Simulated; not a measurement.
**Band extrema and thermoelectric coefficients of AlN**

Aim: where do the bands of AlN have their extrema, how heavy are electrons and holes, and what Seebeck coefficient follows?

Program: an electronic-structure code. Level of theory: DFT LDA, scalar-relativistic, plane waves, norm-conserving pseudopotentials. Results are calculated unless marked as measured.

### Step 1. The starting structure

Symmetry: Fm-3m, No. 225, cubic system. Conventional cell: a = 4.069 Å, b = 4.069 Å, c = 4.069 Å, α = 90.00°, β = 90.00°, γ = 90.00°. Al has 6 N at 2.03 Å nearest. Nearest to N lie 6 Al at 2.03 Å. Farther neighbours and most contacts between anions are not listed.

### Step 2. A first look on a coarse mesh

A cheap first run: it tells metal from semiconductor and sets the mesh and the occupations of what follows.

The input, input.yaml:

```yaml
crystal:
  lattice:
    - [0.0, 2.034518, 2.034518]
    - [2.034518, 0.0, 2.034518]
    - [2.034518, 2.034518, 0.0]
  atoms:
    - { symbol: Al, position: [0.5, 0.5, 0.5] }
    - { symbol: "N", position: [0.0, 0.0, 0.0] }
kpoints:
  mp_grid: { grid: [8, 8, 8] }
hamiltonian:
  xc: lda
  pseudopotentials: { kind: nc }
scf:
  occupations: { method: gaussian, width: 0.1 }
output:
  forces: true
  stress: true
  eigenvalues: true
```

Command:

```bash
> dft run input.yaml --threads 4 --pin off --max-ram 9216MiB --backend cpu --events-out ev --progress --plain --runs-dir out
```

Numbers of over 12 decimals in the logs are rounded to 6 here.

What it wrote:

```text
Engine: dft, aarch64-unknown-linux-gnu
Pseudopotentials: kind: nc
Pseudopotential: Al, nc, valence charge 3, recommended cutoff 598.650497 eV (normal), Al.nc.paw (PseudoDojo's, or run here from an input of PseudoDojo's)
Pseudopotential: N, nc, valence charge 5, recommended cutoff 1142.878222 eV (normal), N.nc.paw (PseudoDojo's, or run here from an input of PseudoDojo's)
Functional definition: SPW92
  exchange = slater_x
  correlation = pw_c
Crystal: 2 atoms, lattice volume = 16.843 Å³
Basis set: ecut = 1142.878222 eV, 1459 PW (Γ)
Bands: 8, of which v1, the nominal top of the filled ones, is band 4 counted from 1 (3 counted from 0)
Symmetry: 48 space group operations
Space group: Fm-3m (ITA 225), of the structure as read, at distance tolerance 2.6e-5 Å
k-points: 29 of 512
Non-local potential: Al, projectors of the file, l = 0: 2, l = 1: 2, l = 2: 2
Non-local potential: N, projectors of the file, l = 0: 2, l = 1: 2
Initial density: superposition of atomic densities (chi_scale 0.1, normalization cell, long waves kept (reshape's long-wave potential 0.00 eV rms))
Initial wavefunctions: pseudopotential atomic-orbital guess
Functional: x = slater, c = lda
SCF iter   1: F=—  HF=-350.353343 eV  |F-HF|=—  |Δ(HF+E_count)|=         —  Δρ=1.36e-1  dr2=3.41e0  ethr=3.10e-3  ⟨swp⟩=5.2  Hψ=1886  notcnv=0
preconditioner: auto → none  [insulator: Δε(μ)=6.315 eV  Ē_g=17.339 eV  σ=0.100 eV  W_gap=1.00  n_scr=0 (ndim 8)  ℏωp=25.6 eV  f_vac=0.000  D(μ)=0.00/eV (n_scr^D=0)  ε∞_Penn≈3.2]
SCF iter   2: F=—  HF=-349.379588 eV  |F-HF|=—  |Δ(HF+E_count)|=   9.74e-1  Δρ=6.29e-2  dr2=3.62e-1  ethr=3.10e-3  ⟨swp⟩=3.0  Hψ=808  notcnv=0
SCF iter   3: F=—  HF=-349.276484 eV  |F-HF|=—  |Δ(HF+E_count)|=   1.03e-1  Δρ=1.88e-2  dr2=2.83e-2  ethr=3.10e-3  ⟨swp⟩=2.4  Hψ=482  notcnv=0
SCF iter   4: F=—  HF=-349.269000 eV  |F-HF|=—  |Δ(HF+E_count)|=   7.48e-3  Δρ=7.03e-4  dr2=2.31e-5  ethr=3.54e-4  ⟨swp⟩=2.1  Hψ=313  notcnv=0
SCF iter   5: F=—  HF=-349.269008 eV  |F-HF|=—  |Δ(HF+E_count)|=   8.08e-6  Δρ=1.39e-4  dr2=1.38e-6  ethr=2.89e-7  ⟨swp⟩=2.1  Hψ=348  notcnv=0
SCF iter   6: F=-349.269008 eV  HF=-349.269008 eV  |F-HF|=1.95e-9  |Δ(HF+E_count)|=   2.74e-8  Δρ=1.79e-5  dr2=2.11e-8  ethr=1.25e-9  ⟨swp⟩=6.9  Hψ=1416  notcnv=0
SCF 1 converged in 6 iterations: F = -349.269008 eV  dr2 = 2.11e-8
SCF converged after 6 iterations
Free energy (F): -349.269008 eV
Harris-Foulkes:  -349.269008 eV  (|F-HF|=1.95e-9)
Internal energy: -349.269008 eV  (E = F + TS)
E sigma→0 (E₀):  -349.269008 eV
Fermi energy:    12.787339 eV
--- Per-component energies (eV) ---
  E_band       = 35.112606
  E_kinetic    = 225.773566
  E_local      = -164.740669  (includes V_loc(G=0)·N_el)
  E_nonlocal   = -20.927921
  E_hartree    = 61.046704
  E_xc         = -116.748754
  E_vxc        = -127.086813  (∫ρ·V_xc dr)
  E_ewald      = -333.671934
  E_smearing   = -0.000000  (= −TS)
  E_closure    = -0.000000  (closes the sum)
  Σ components = -349.269008   (vs F -349.269008, Δ=0.00e0)
--- Forces (eV/Å), atoms counted from 1 ---
  atom   1  Al    -0.00000000     0.00000000    -0.00000000
  atom   2  N     -0.00000000     0.00000000     0.00000000
  max |Σ_I F_I| component: 1.20e-30 eV/Å
--- Stress (GPa, compression-positive) ---
      -12.163616       0.000000      -0.000000
        0.000000     -12.163616      -0.000000
       -0.000000       0.000000     -12.163616
  P = ⅓ Tr σ = -12.1636 GPa (-121.636 kbar)
--- Band table (eV; the first three rows and the last of 29) ---
  k-point 0: bands = ["-6.5829", "10.6357", "10.6357", "10.6357", "16.1376", "22.6747", "22.6747", "22.6747"]
  k-point 1: bands = ["-6.2660", "9.1649", "10.4569", "10.4569", "16.9819", "21.5048", "23.0654", "23.0654"]
  k-point 2: bands = ["-5.3625", "6.3658", "10.0679", "10.0679", "17.3727", "21.5127", "22.6951", "22.6951"]
  k-point 28: bands = ["-2.1665", "5.0194", "5.0194", "6.7477", "18.3810", "21.1740", "21.1740", "22.5323"]
```

The job ended after 0.41 s (4 threads of Arm Neoverse V1, shared host; peak memory 0.26 GiB; 1.3 s of CPU time).

Numbers from this step:

```yaml
free_energy: -349.2690 eV
pressure: -12.16 GPa
energy_per_atom: -174.6345 eV
volume_per_atom: 8.421 Å³/atom
vbm_k: 0, 0, 0
cbm_k: 0, -0.5, -0.5
gap_on_the_ground_state_mesh: 4.303 eV
direct_gap_on_the_ground_state_mesh: 5.502 eV
```

The cell starts stretched (-12.2 GPa), and the mesh shows a gap of 4.30 eV.

### Step 3. Rough relaxation

The start is far from rest, so a rough relaxation on the coarse mesh comes first.

Changes to input.yaml since step 2:

```diff
@@ -19 +19,6 @@
   eigenvalues: true
+relax:
+  adjacent_minimum: "off"
+  f_tol: 0.05
+  max_steps: 80
+  cell: { stress_tol: 0.5 }
```

What it wrote:

```text
[...]
Crystal: 2 atoms, lattice volume = 16.843 Å³
Basis set: ecut = 1142.878222 eV, 1459 PW (Γ)
Bands: 8, of which v1, the nominal top of the filled ones, is band 4 counted from 1 (3 counted from 0)
Symmetry: 48 space group operations
[...]
k-points: 29 of 512
[...]
SCF iter   1: F=—  HF=-350.353343 eV  |F-HF|=—  |Δ(HF+E_count)|=         —  Δρ=1.36e-1  dr2=3.41e0  ethr=3.10e-3  ⟨swp⟩=5.2  Hψ=1887  notcnv=0
[...]
SCF iter   6: F=-349.269008 eV  HF=-349.269008 eV  |F-HF|=1.79e-9  |Δ(HF+E_count)|=   2.41e-8  Δρ=1.77e-5  dr2=2.05e-8  ethr=1.25e-9  ⟨swp⟩=6.9  Hψ=1398  notcnv=0
SCF 1 converged in 6 iterations: F = -349.269008 eV  dr2 = 2.05e-8
relax step   1: F+E_penalty+E_count = -349.26900764 eV  Δ(F+E_penalty+E_count) = +0.000e0 eV  max|allowed force component| = 4.207e-30 eV/Å  Δτ_max = 0.0000 Å  P = -12.164 GPa  Ω = 16.843 Å³  (6 SCF iters, dr2 threshold 1.00e-7 eV, accepted)
Crystal: 2 atoms, lattice volume = 16.462 Å³
[...]
iter 1 solved again at ethr=5.98e-5 eV; its pass at ethr=3.10e-3 eV (dr2=4.78e-3 eV) is discarded
[...]
SCF iter   5: F=-349.291620 eV  HF=-349.291620 eV  |F-HF|=9.53e-11  |Δ(HF+E_count)|=   4.18e-9  Δρ=2.55e-6  dr2=2.41e-10  ethr=2.36e-10  ⟨swp⟩=2.0  Hψ=696  notcnv=0
SCF 2 converged in 5 iterations: F = -349.291620 eV  dr2 = 2.41e-10
relax step   2: F+E_penalty+E_count = -349.29161993 eV  Δ(F+E_penalty+E_count) = -2.261e-2 eV  max|allowed force component| = 2.876e-31 eV/Å  Δτ_max = 0.0000 Å  P = -6.735 GPa  Ω = 16.462 Å³  energy of the carried Pulay correction = +5.026e-5 eV  (5 SCF iters, dr2 threshold 2.00e-7 eV, accepted)
Crystal: 2 atoms, lattice volume = 16.014 Å³
Basis set: ecut = 1142.878222 eV, 1411 PW (Γ)
[...]
SCF iter   5: F=-349.300593 eV  HF=-349.300593 eV  |F-HF|=9.99e-11  |Δ(HF+E_count)|=   5.15e-9  Δρ=2.80e-6  dr2=2.83e-10  ethr=3.88e-10  ⟨swp⟩=2.2  Hψ=702  notcnv=0
SCF 3 converged in 5 iterations: F = -349.300593 eV  dr2 = 2.83e-10
relax step   3: F+E_penalty+E_count = -349.30059331 eV  Δ(F+E_penalty+E_count) = -8.973e-3 eV  max|allowed force component| = 2.383e-31 eV/Å  Δτ_max = 0.0000 Å  P = +0.535 GPa  Ω = 16.014 Å³  energy of the carried Pulay correction = +1.110e-4 eV  (5 SCF iters, dr2 threshold 2.00e-7 eV, accepted)
[...]
relax step   4: F+E_penalty+E_count = -349.30064072 eV  Δ(F+E_penalty+E_count) = -4.741e-5 eV  max|allowed force component| = 2.958e-30 eV/Å  Δτ_max = 0.0000 Å  P = +0.003 GPa  Ω = 16.045 Å³  energy of the carried Pulay correction = +1.068e-4 eV  (3 SCF iters, dr2 threshold 2.00e-7 eV, accepted)
[...]
SCF iter   3: F=-349.300565 eV  HF=-349.300565 eV  |F-HF|=3.65e-10  |Δ(HF+E_count)|=   3.91e-9  Δρ=1.88e-6  dr2=4.62e-10  ethr=2.50e-11  ⟨swp⟩=4.6  Hψ=1151  notcnv=0
SCF 5 converged in 3 iterations: F = -349.300565 eV  dr2 = 4.62e-10
relax step   5: F+E_penalty+E_count = -349.30056488 eV  Δ(F+E_penalty+E_count) = +7.584e-5 eV  max|allowed force component| = 2.005e-30 eV/Å  Δτ_max = 0.0000 Å  P = -0.006 GPa  Ω = 16.045 Å³  stress off target by 6.40e-3 GPa  SCF on the basis re-selected at this cell (its energy is not comparable with the rows above)  (3 SCF iters)
basis re-selected at this cell: Δ(F+E_penalty+E_count) = +7.584e-5 eV, ΔP = -0.009 GPa vs the last step (what re-selecting the basis moved, of the pressure what is left beyond the Pulay correction that the steps carried, after the strain that the cell walked since its last selection, with what the two solves' SCF thresholds leave and, on support functions, any second-order correction that the steps lacked; it is no m [...]
SCF converged after 3 iterations
Free energy (F): -349.300565 eV
[...]
Internal energy: -349.300565 eV  (E = F + TS)
E sigma→0 (E₀):  -349.300565 eV
Fermi energy:    13.705637 eV
[...]
--- Stress (GPa, compression-positive) ---
       -0.006395      -0.000000      -0.000000
       -0.000000      -0.006395      -0.000000
       -0.000000      -0.000000      -0.006395
  P = ⅓ Tr σ = -0.0064 GPa (-0.064 kbar)
--- Band table (eV; the first three rows and the last of 29) ---
[...]
--- Relaxed structure (4 steps of the walk, 4 accepted, 1 SCFs on fresh bases) ---
  F+E_penalty+E_count = -349.30056488 eV   max|allowed force component| = 2.005e-30 eV/Å   (the final SCF, on the basis selected at the relaxed cell)
  cell:  # Å, volume = 16.0446 Å³
    - [0, 2.001856, 2.001856]
    - [2.001856, 0, 2.001856]
    - [2.001856, 2.001856, 0]
  atoms:
    - { symbol: Al, position: [0.500000, 0.500000, 0.500000] }
    - { symbol: N, position: [0, 0, 0] }
```

Elapsed: 1.9 s, on 4 threads; peak memory 0.27 GiB.

Relaxation path:

```
step  energy less that of the first step (eV)  largest force component (eV/Å)  pressure (GPa)  volume (Å³)
   1                                   0.0000                          0.0000          -12.16        16.84
   2                                  -0.0226                          0.0000           -6.73        16.46
   3                                  -0.0316                          0.0000            0.53        16.01
   4                                  -0.0316                          0.0000            0.00        16.04
  5*                                  -0.0316                          0.0000           -0.01        16.04
```

Relaxation steps marked * repeat the geometry before them on a plane-wave basis chosen anew for their cell, so energy and pressure can jump there.

Forces are held to the 48 operations that the run works with; a distortion that breaks them can't arise in this run.

```
conventional cell, symmetrised  before  after  change
                         a (Å)   4.069  4.004  -1.6 %
                         b (Å)   4.069  4.004  -1.6 %
                         c (Å)   4.069  4.004  -1.6 %
              volume (Å³/atom)    8.42   8.02  -4.7 %
```

Final coordinates:

```
Al N
1.0
     0.00000    2.00186    2.00186
     2.00186    0.00000    2.00186
     2.00186    2.00186    0.00000
Al N
1 1
Direct
  0.50000 0.50000 0.50000
  0.00000 0.00000 0.00000
```

This step gave:

```yaml
free_energy: -349.3006 eV
pressure: -0.006395 GPa
energy_per_atom: -174.6503 eV
volume_per_atom: 8.022 Å³/atom
gap_on_the_ground_state_mesh: 4.767 eV
direct_gap_on_the_ground_state_mesh: 6.206 eV
```

The relaxation ends with a pressure of -0.01 GPa.

### Step 4. Relaxation

Gaps and masses hang on the geometry, which is therefore relaxed at this level first.

input.yaml, the sections that differ from step 3:

```yaml
crystal:
  lattice:
    - [0.0, 2.0018562006, 2.0018562006]
    - [2.0018562006, 0.0, 2.0018562006]
    - [2.0018562006, 2.0018562006, 0.0]
  atoms:
    - { symbol: Al, position: [0.5, 0.5, 0.5] }
    - { symbol: "N", position: [0.0, 0.0, 0.0] }
kpoints:
  mp_grid: { grid: [10, 10, 10] }
scf:
  occupations: { method: gaussian, width: 0.02 }
relax:
  adjacent_minimum: "off"
  f_tol: 0.005
  max_steps: 80
  cell: { stress_tol: 0.05 }
# hamiltonian, output: as in step 3
```

What it wrote:

```text
[...]
Crystal: 2 atoms, lattice volume = 16.045 Å³
Basis set: ecut = 1142.878222 eV, 1411 PW (Γ)
Bands: 8, of which v1, the nominal top of the filled ones, is band 4 counted from 1 (3 counted from 0)
Symmetry: 48 space group operations
[...]
k-points: 47 of 1000
[...]
P = ⅓ Tr σ = -0.0049 GPa (-0.049 kbar)
--- Band table (eV; the first three rows and the last of 47) ---
[...]
--- Relaxed structure (1 steps of the walk, 1 accepted, 1 SCFs on fresh bases) ---
[...]
cell:  # Å, volume = 16.0446 Å³
    - [0.0, 2.0018562006, 2.0018562006]
    - [2.0018562006, 0.0, 2.0018562006]
    - [2.0018562006, 2.0018562006, 0.0]
  atoms:
    - { symbol: Al, position: [0.5, 0.5, 0.5] }
    - { symbol: N, position: [0.0, 0.0, 0.0] }
[key lines of the parts left out:]
SCF converged after 4 iterations
Free energy (F): -349.300942 eV
Fermi energy:    13.705379 eV
```

The job ended after 1.2 s (4 threads; peak memory 0.29 GiB).

Little changed from the start: no atom moved by 0.005 Å and no cell edge by 0.1 %.

Numbers from this step:

* free energy: -349.3009 eV
* pressure: -0.004866 GPa
* energy per atom: -174.6505 eV

### Step 5. Tight relaxation

The runs that follow take small differences, which need a base closer to rest than an ordinary relaxation gives.

input.yaml, the sections that differ from step 4:

```yaml
scf:
  occupations: { method: fixed }
relax:
  adjacent_minimum: "off"
  f_tol: 0.001
  max_steps: 60
  cell: { stress_tol: 0.01 }
# crystal, kpoints, hamiltonian, output: as in step 4
```

What it wrote:

```text
[...]
Crystal: 2 atoms, lattice volume = 16.045 Å³
Basis set: ecut = 1142.878222 eV, 1411 PW (Γ)
Bands: 8, of which v1, the nominal top of the filled ones, is band 4 counted from 1 (3 counted from 0)
Symmetry: 48 space group operations
[...]
k-points: 47 of 1000
[...]
P = ⅓ Tr σ = -0.0049 GPa (-0.049 kbar)
--- Band table (eV; the first three rows and the last of 47) ---
[...]
--- Relaxed structure (1 steps of the walk, 1 accepted, 1 SCFs on fresh bases) ---
[...]
cell:  # Å, volume = 16.0446 Å³
    - [0.0, 2.0018562006, 2.0018562006]
    - [2.0018562006, 0.0, 2.0018562006]
    - [2.0018562006, 2.0018562006, 0.0]
  atoms:
    - { symbol: Al, position: [0.5, 0.5, 0.5] }
    - { symbol: N, position: [0.0, 0.0, 0.0] }
[key lines of the parts left out:]
SCF converged after 4 iterations
Free energy (F): -349.300942 eV
Fermi energy:    11.321680 eV
```

The job ended after 1.1 s (4 threads; peak memory 0.29 GiB; 4 s of CPU time).

Little changed from the start: no atom moved by 0.005 Å and no cell edge by 0.1 %.

This step gave:

```
pressure : -0.004876 GPa
```

### Step 6. Bands over the whole zone

Transport needs the bands over the whole zone. They are solved at fixed density on 22×22×22 points, with empty bands.

input.yaml, the sections that differ from step 5:

```yaml
kpoints:
  mp_grid: { grid: [10, 10, 10] }
  band_path:
    path:
      - [[0.0, 0.0, 0.0], [0.5, 0.0, 0.5], [0.625, 0.25, 0.625]]
      - [[0.375, 0.375, 0.75], [0.0, 0.0, 0.0], [0.5, 0.5, 0.5], [0.5, 0.25, 0.75], [0.5, 0.0, 0.5]]
    npoints: 8
scf:
  occupations: { method: gaussian, width: 0.01 }
  n_extra_bands: 8
output:
  eigenvalues: true
  boltztrap: { nscf_kmesh: [22, 22, 22] }
checkpoint:
  read: start.run
  write: ck
  compress: false
  write_wavefunctions: false
  write_every: 100000
# crystal, hamiltonian: as in step 5
# relax: removed
```

What it wrote:

```text
[...]
Crystal: 2 atoms, lattice volume = 16.045 Å³
Basis set: ecut = 1142.878222 eV, 1411 PW (Γ)
Bands: 12, of which v1, the nominal top of the filled ones, is band 4 counted from 1 (3 counted from 0)
Symmetry: 48 space group operations
[...]
k-points: 47 of 1000
[...]
SCF iter   1: F=—  HF=-349.300942 eV  |F-HF|=—  |Δ(HF+E_count)|=         —  Δρ=2.40e-7  dr2=4.27e-12  ethr=5.05e-8  ⟨swp⟩=3.3  Hψ=5960  notcnv=0
eigensolver tolerance schedule: the retry pair's looser diagonalisation over-reported the residual by 945002.95 of it (diagonalisation noise at an unbounded share of the residual, at the tolerance the schedule requests for it); recorded, not acted on — ethr = c·dr2/N_el stays at c = 1.0e-1
[...]
SCF iter   2: F=-349.300942 eV  HF=-349.300942 eV  |F-HF|=1.65e-12  |Δ(HF+E_count)|=   3.68e-9  Δρ=1.43e-7  dr2=2.23e-12  ethr=1.00e-12  ⟨swp⟩=5.4  Hψ=1820  notcnv=0
SCF 1 converged in 2 iterations: F = -349.300942 eV  dr2 = 2.23e-12
NSCF: frozen V_eff on 50 k-points
[...]
SCF converged after 2 iterations
Free energy (F): -349.300942 eV
[...]
Internal energy: -349.300942 eV  (E = F + TS)
E sigma→0 (E₀):  -349.300942 eV
Fermi energy:    13.705377 eV
[...]
--- Band table (eV; the first three rows and the last of 47) ---
  k-point 0: bands = [-6.3395, 11.3217, 11.3217, 11.3217, 17.5275, 23.5209, 23.5209, 23.5209, ... 4 higher]
  k-point 1: bands = [-6.1266, 10.3183, 11.1930, 11.1930, 18.1061, 22.6255, 23.8307, 23.8307, ... 4 higher]
  k-point 2: bands = [-5.5053, 8.1522, 10.8811, 10.8811, 18.6288, 22.2073, 24.0438, 24.0438, ... 4 higher]
  k-point 46: bands = [-1.6602, 4.8351, 6.1373, 7.4023, 19.0743, 20.6544, 23.4205, 24.3822, ... 4 higher]
```

The job ended after 2.8 s (4 threads; peak memory 0.35 GiB).

The electronic bands at the labelled points (eV, zero at the Fermi level of the run; v1 is the highest filled band, c1 the lowest empty one):

```
    point      v3     v2     v1    c1    c2
        Γ   -2.38  -2.38  -2.38  3.82  9.81
  halfway   -6.20  -4.07  -4.07  5.05  5.60
        X   -9.99  -5.27  -5.27  2.38  2.83
  halfway   -9.77  -6.31  -5.14  2.79  4.17
        U   -9.11  -8.00  -4.76  3.57  6.97
jump to K   -9.11  -8.00  -4.76  3.57  6.97
  halfway   -7.04  -5.12  -3.01  6.48  7.62
        Γ   -2.38  -2.38  -2.38  3.82  9.81
  halfway   -6.76  -3.00  -3.00  4.79  8.92
        L  -10.91  -3.51  -3.51  3.98  8.72
  halfway  -10.01  -6.18  -4.44  6.23  6.28
        W   -8.27  -8.27  -6.40  5.87  8.43
  halfway   -9.54  -6.43  -5.88  3.85  4.77
        X   -9.99  -5.27  -5.27  2.38  2.83
```

The electronic bands as a text plot (rows in eV, shown from -10.4 to 8.4 only):

```
    8.0 |  ++                 +++++++             ++     +
    7.2 |                 +                         ++ ++  +
    6.4 |    +           +    +++                     +     +
    5.6 |    +++            ++   ++                  + +++++
    4.9 |  ++ ++        +          ++    ++++++     +       ++
    4.1 |++     ++     +   +         ++++      +++++         ++
    3.3 |         +++ + +++                                   +++
    2.5 |          +++++                                       ++
    1.7 |
    1.0 |
    0.2 |
   -0.6 |
   -1.4 |
   -2.2 |**                        ******
   -3.0 | ***                   ******  *******
   -3.7 |  *****            **** **      **    *******
   -4.5 |       **       ***       **               * *
   -5.3 |    *    *******       ***        *         * **     ***
   -6.1 |     **       *      **                      *  ******
   -6.9 |               *       *           *          *
   -7.6 |       **       ** **                          *  **
   -8.4 |         *        *****             **          ***
   -9.2 |                **                    *       **   **
  -10.0 |          ******                             *       ***
         Γ           X  U|K            Γ         L        W     X
```

On this path the gap is indirect, 4.77 eV, with the valence top at Γ and the conduction bottom at X. The least direct gap is 6.21 eV.

[end of part 1 of 2]

[Launcher and loader lines and one remark on files are left out of these logs.]

[Logs are printed without paths, hosts, clocks, repeated set-up lines and the standing remarks that a program may print on its own settings, such as how far it seeks lower states.]

[Hosts, paths, dates, database ids (printed as entryN), source tags and the programs' standing remarks are cut or masked in the printed files.]
